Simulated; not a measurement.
# The AlP/GaP superlattice along [001]: levels across the interface, part 3 of 3

How do the two sides of the AlP/GaP superlattice along [001] line up?

DFT, LDA, plane-wave PAW, default files, scalar-relativistic.

So far, gap on the k-mesh (eV): step 2 (layer-resolved bands, DOS and potential) 1.20.

## Step 4: An end member: GaP

System of this step: GaP. It takes space group F-43m (No. 216, cubic). Conventional cell: a = 5.451 Å, b = 5.451 Å, c = 5.451 Å, α = 90.00°, β = 90.00°, γ = 90.00°. Ga has 4 P at 2.36 Å nearest. Nearest to P lie 4 Ga at 2.36 Å. Farther neighbours are not listed.

The pure end member fixes one end of the scale.

The input, input.yaml:

```yaml
crystal:
  lattice:
    - [3.8540855109, 0.0, 0.0]
    - [0.0, 3.8540855109, 0.0]
    - [0.0, 0.0, 5.4505]
  atoms:
    - { symbol: Ga, position: [0.0, 0.0, 0.0] }
    - { symbol: P, position: [0.5, 0.0, 0.25] }
    - { symbol: Ga, position: [0.5, 0.5, 0.5] }
    - { symbol: P, position: [0.0, 0.5, 0.75] }
kpoints:
  mp_grid: { grid: [8, 8, 6] }
scf:
  occupations: { method: fermi_dirac, width: 0.02 }
  n_extra_bands: 8
hamiltonian:
  xc: lda
  pseudopotentials: { kind: paw }
output:
  forces: true
  stress: true
  write_potential: true
  volumetric_format: []
  dos:
    projected: true
    de: 0.05
    e_range: [-30, 12]
    nscf_kmesh: { grid: [12, 12, 8] }
```

Command:

```sh
> dft run input.yaml --threads 4 --pin off --max-ram 10240MiB --backend cpu --events-out ev --progress --plain --runs-dir out
```

Numbers of over 12 decimals in the logs are rounded to 6 here.

The program printed:

```text
[...]
Crystal: 4 atoms, lattice volume = 80.962 Å³
Basis set: ecut = 420 eV, 1539 PW (Γ)
Bands: 26, of which v1, the nominal top of the filled ones, is band 18 counted from 1 (17 counted from 0)
Symmetry: 16 space group operations
[...]
k-points: 60 of 384 (time reversal used)
[...]
SCF iter   1: F=—  HF=-8867.525470 eV  |F-HF|=—  |Δ(HF+E_count)|=         —  Δρ=6.44e-3  dr2=3.49e-2  ethr=1.77e-3  ⟨swp⟩=7.2  Hψ=8165  notcnv=0  defer=2
[...]
SCF iter   7: F=-8867.511865 eV  HF=-8867.511865 eV  |F-HF|=6.75e-9  |Δ(HF+E_count)|=   1.08e-7  Δρ=3.55e-6  dr2=6.73e-9  ethr=2.78e-10  ⟨swp⟩=14.5  Hψ=11338  notcnv=0
SCF 1 converged in 7 iterations: F = -8867.511865 eV  dr2 = 6.73e-9
[...]
SCF converged after 7 iterations
Free energy (F): -8867.511865 eV
[...]
Internal energy: -8867.511865 eV  (E = F + TS)
E sigma→0 (E₀):  -8867.511865 eV
Fermi energy:    7.562043 eV
[...]
--- Stress (GPa, compression-positive) ---
       -2.733124       0.000000       0.000000
        0.000000      -2.733124      -0.000000
        0.000000      -0.000000      -2.766727
  P = ⅓ Tr σ = -2.7443 GPa (-27.443 kbar)
--- Band table (eV; the first three rows and the last of 60) ---
  k-point 0: bands = [... 14 lower, 4.1315, 6.8397, 6.8400, 6.8400, 8.3379, 8.4491, 8.5186, 10.6270, ... 4 higher]
  k-point 1: bands = [... 14 lower, 4.2487, 5.9247, 6.5073, 6.5073, 8.2808, 8.8869, 9.2965, 10.3086, ... 4 higher]
  k-point 2: bands = [... 14 lower, 4.5926, 4.5926, 5.8231, 5.8231, 8.4509, 9.4918, 9.6101, 10.4715, ... 4 higher]
  k-point 59: bands = [... 14 lower, 3.2193, 3.2193, 3.3665, 3.3665, 11.4291, 11.4291, 11.6020, 11.6020, ... 4 higher]
```

The job ended after 9.1 s (4 threads of Arm Neoverse V1, shared host; peak memory 0.43 GiB; 35 s of CPU time).

This step gave:

- free energy: -8867.5119 eV
- Fermi energy: 7.562 eV
- pressure: -2.744 GPa
- gap on the k-mesh: 1.441 eV
- share of occupied states in no projected shell: 0.0026 of the occupied states in the window

The DOS has structure finer than the step of the table below, so its rows give means over 1 eV, whole bins alone (the curve runs from -16.3 to 5.64 eV). Peaks (eV: height): total -14.7: 84.0; P 3p -6.5: 2.23, -2.3: 2.01, 2.6: 1.03, 4.4: 1.01; Ga 4p -2.3: 0.921, 2.6: 1.14, 4.4: 2.36, 5.5: 1.54; P 3s -14.8: 1.08, -9.6: 1.60, -6.5: 0.241, 2.6: 0.530; Ga 4s -10.5: 0.387, -6.5: 2.11, 2.6: 0.917.

Table of DOS by E, zero at the valence-band maximum; means over each step; values in states/eV/cell:

| E (eV) | total | P 3p | Ga 4p | P 3s | Ga 4s | Ga 3d |
| --- | --- | --- | --- | --- | --- | --- |
| -15 | 18.4 | 0.0783 | 0.0265 | 0.110 | 0.00646 | 18.1 |
| -14 | 1.64 | 0.00167 | 4.4e-4 | 2.5e-5 | 2.6e-5 | 1.64 |
| -13 | 0.00315 | 2.6e-5 | 1.3e-4 | 0.00156 | 0.00141 | 0 |
| -12 | 0.496 | 0.0180 | 0.0877 | 0.221 | 0.160 | 0.00710 |
| -11 | 1.22 | 0.0564 | 0.293 | 0.566 | 0.263 | 0.0325 |
| -10 | 2.20 | 0.0608 | 0.588 | 1.22 | 0.237 | 0.0767 |
| -9 | 0.0875 | 5.5e-4 | 0.0265 | 0.0552 | 0.00175 | 0.00331 |
| -8 | 0 | 0 | 0 | 0 | 0 | 0 |
| -7 | 0.683 | 0.298 | 0.0448 | 0.0210 | 0.312 | 0.00196 |
| -6 | 1.98 | 0.852 | 0.220 | 0.158 | 0.730 | 0.00944 |
| -5 | 0.665 | 0.294 | 0.0792 | 0.0988 | 0.183 | 0.00585 |
| -4 | 1.28 | 0.712 | 0.384 | 0.0685 | 0.102 | 0.00813 |
| -3 | 2.51 | 1.51 | 0.788 | 0.0700 | 0.113 | 0.0139 |
| -2 | 2.86 | 1.89 | 0.819 | 0.0462 | 0.0709 | 0.0191 |
| -1 | 1.82 | 1.32 | 0.429 | 0.0145 | 0.0221 | 0.0162 |
| 0 | 0.202 | 0.164 | 0.0324 | 7.8e-4 | 0.00110 | 0.00238 |
| 1 | 0.00405 | 4.7e-4 | 0.00184 | 7.8e-4 | 5.2e-4 | 0 |
| 2 | 1.37 | 0.288 | 0.420 | 0.214 | 0.294 | 0.00374 |
| 3 | 2.84 | 0.786 | 0.761 | 0.332 | 0.615 | 0.00692 |
| 4 | 2.42 | 0.538 | 1.08 | 0.198 | 0.209 | 0.00360 |
| 5 | 2.83 | 0.680 | 1.31 | 0.0898 | 0.159 | 0.00437 |

From the valence-band maximum. Table of planar mean, electrostatic potential by z:

z (Å), planar mean, electrostatic potential (eV) and a bar from the least value:
```
     0.00      -2.52 #############################
     0.14      -2.50 #############################
     0.41      -2.39 ##############################
     0.55      -2.40 ##############################
     0.68      -2.69 ###########################
     0.95      -4.20 ###############
     1.09      -5.11 #######
     1.23      -5.76 ##
     1.50      -5.76 ##
     1.64      -5.11 #######
     1.77      -4.20 ###############
     2.04      -2.69 ###########################
     2.18      -2.40 ##############################
     2.32      -2.39 ##############################
     2.59      -2.50 #############################
     2.73      -2.52 #############################
     3.00      -2.46 #############################
     3.13      -2.39 ##############################
     3.27      -2.40 ##############################
     3.54      -3.32 ######################
     3.68      -4.20 ###############
     3.82      -5.11 #######
     4.09      -5.98 
     4.22      -5.76 ##
     4.36      -5.11 #######
     4.63      -3.32 ######################
     4.77      -2.69 ###########################
     4.91      -2.40 ##############################
     5.18      -2.46 #############################
     5.31      -2.50 #############################
```

The spectra weight each projected shell by its atomic cross section (Dirac–Hartree–Slater) and angular factor, for unpolarised light with the analyser at 90° from the beam. Broadening, on top of any smearing of the DOS itself: a Gaussian of 0.3 eV and a Lorentzian of 0.1 eV plus 0.05 times the binding energy (full widths), Fermi edge at 300 K. Curves are cut 10 eV under the photon energy, above any shell that the free atom's threshold puts out of reach, or at the lower edge of the window: 11.2 eV at 21.2 eV, 16.3 eV at 100 eV, 16.3 eV at 150 eV, 16.3 eV at 1486.7 eV and 16.3 eV at 8047.8 eV. Dipole terms alone, which is rough above 3 keV; no background, satellites or final-state effects.

How the area divides among the shells (%):

| shell | 21.2 eV | 100 eV | 150 eV | 1486.7 eV | 8047.8 eV |
| --- | --- | --- | --- | --- | --- |
| Ga 4s | 0.4 | 0.6 | 0.5 | 4.3 | 34.5 |
| Ga 4p | 30.7 | 0.2 | 0.3 | 2.6 | 5.9 |
| Ga 3d | 0.0 | 91.9 | 94.1 | 83.1 | 30.3 |
| P 3s | 4.0 | 2.0 | 1.5 | 6.7 | 26.8 |
| P 3p | 64.9 | 5.2 | 3.7 | 3.3 | 2.4 |

Cross sections used, in Mb an electron:

| shell | 21.2 eV | 100 eV | 150 eV | 1486.7 eV | 8047.8 eV |
| --- | --- | --- | --- | --- | --- |
| Ga 4s | 0.0091 | 0.038 | 0.022 | 5.8e-4 | 1.6e-5 |
| Ga 4p | 0.35 | 0.0097 | 0.0076 | 2.1e-4 | 1.9e-6 |
| Ga 3d | - | 0.81 | 0.57 | 0.0015 | 2.2e-6 |
| P 3s | 0.075 | 0.097 | 0.054 | 7.5e-4 | 1.1e-5 |
| P 3p | 0.40 | 0.10 | 0.052 | 1.6e-4 | 4.8e-7 |

## Step 5: Results

No offset is given: the bulk runs kept a spacing along [001] that differs by 2.2 % from that of the relaxed layers, so they aren't the layers' strain state. A full set of core levels wasn't obtained in this session. At 21.2 eV the valence spectrum has its highest listed peaks within 10.8 eV at 1.7 eV (P 3p), 2.2 eV (P 3p) and 5.4 eV (P 3p). At 1486.7 eV the valence spectrum has its highest listed peaks within 13 eV at 2.3 eV (P 3p), 5.4 eV (mixed, Al 3s leading), 6.2 eV (Ga 4s) and 10.0 eV (P 3s), and the deeper Ga 3d line at 14.5 eV is higher still (without the spin–orbit splitting that a measurement shows). The shell named is the one with most of the intensity, cross sections included, not always the one with most states there. In the main run, from 1486.7 eV towards hard X-rays the P 3s share grows by 25 points, as its cross section falls more slowly with photon energy than those of the shells it gains on. Semilocal functionals put filled localised shells such as Ga 3d too near the top of the filled states.

[Logs are printed without paths, hosts, clocks, repeated set-up lines and the standing remarks that a program may print on its own settings, such as how far it seeks lower states.]

[Hosts, paths, dates, database ids (printed as entryN), source tags and the programs' standing remarks are cut or masked in the printed files.]

[Maps of the electrostatic potential energy from the program leave out the sawtooth potential of an applied field or a dipole correction, so their vacuum need not be flat; work functions include it.]
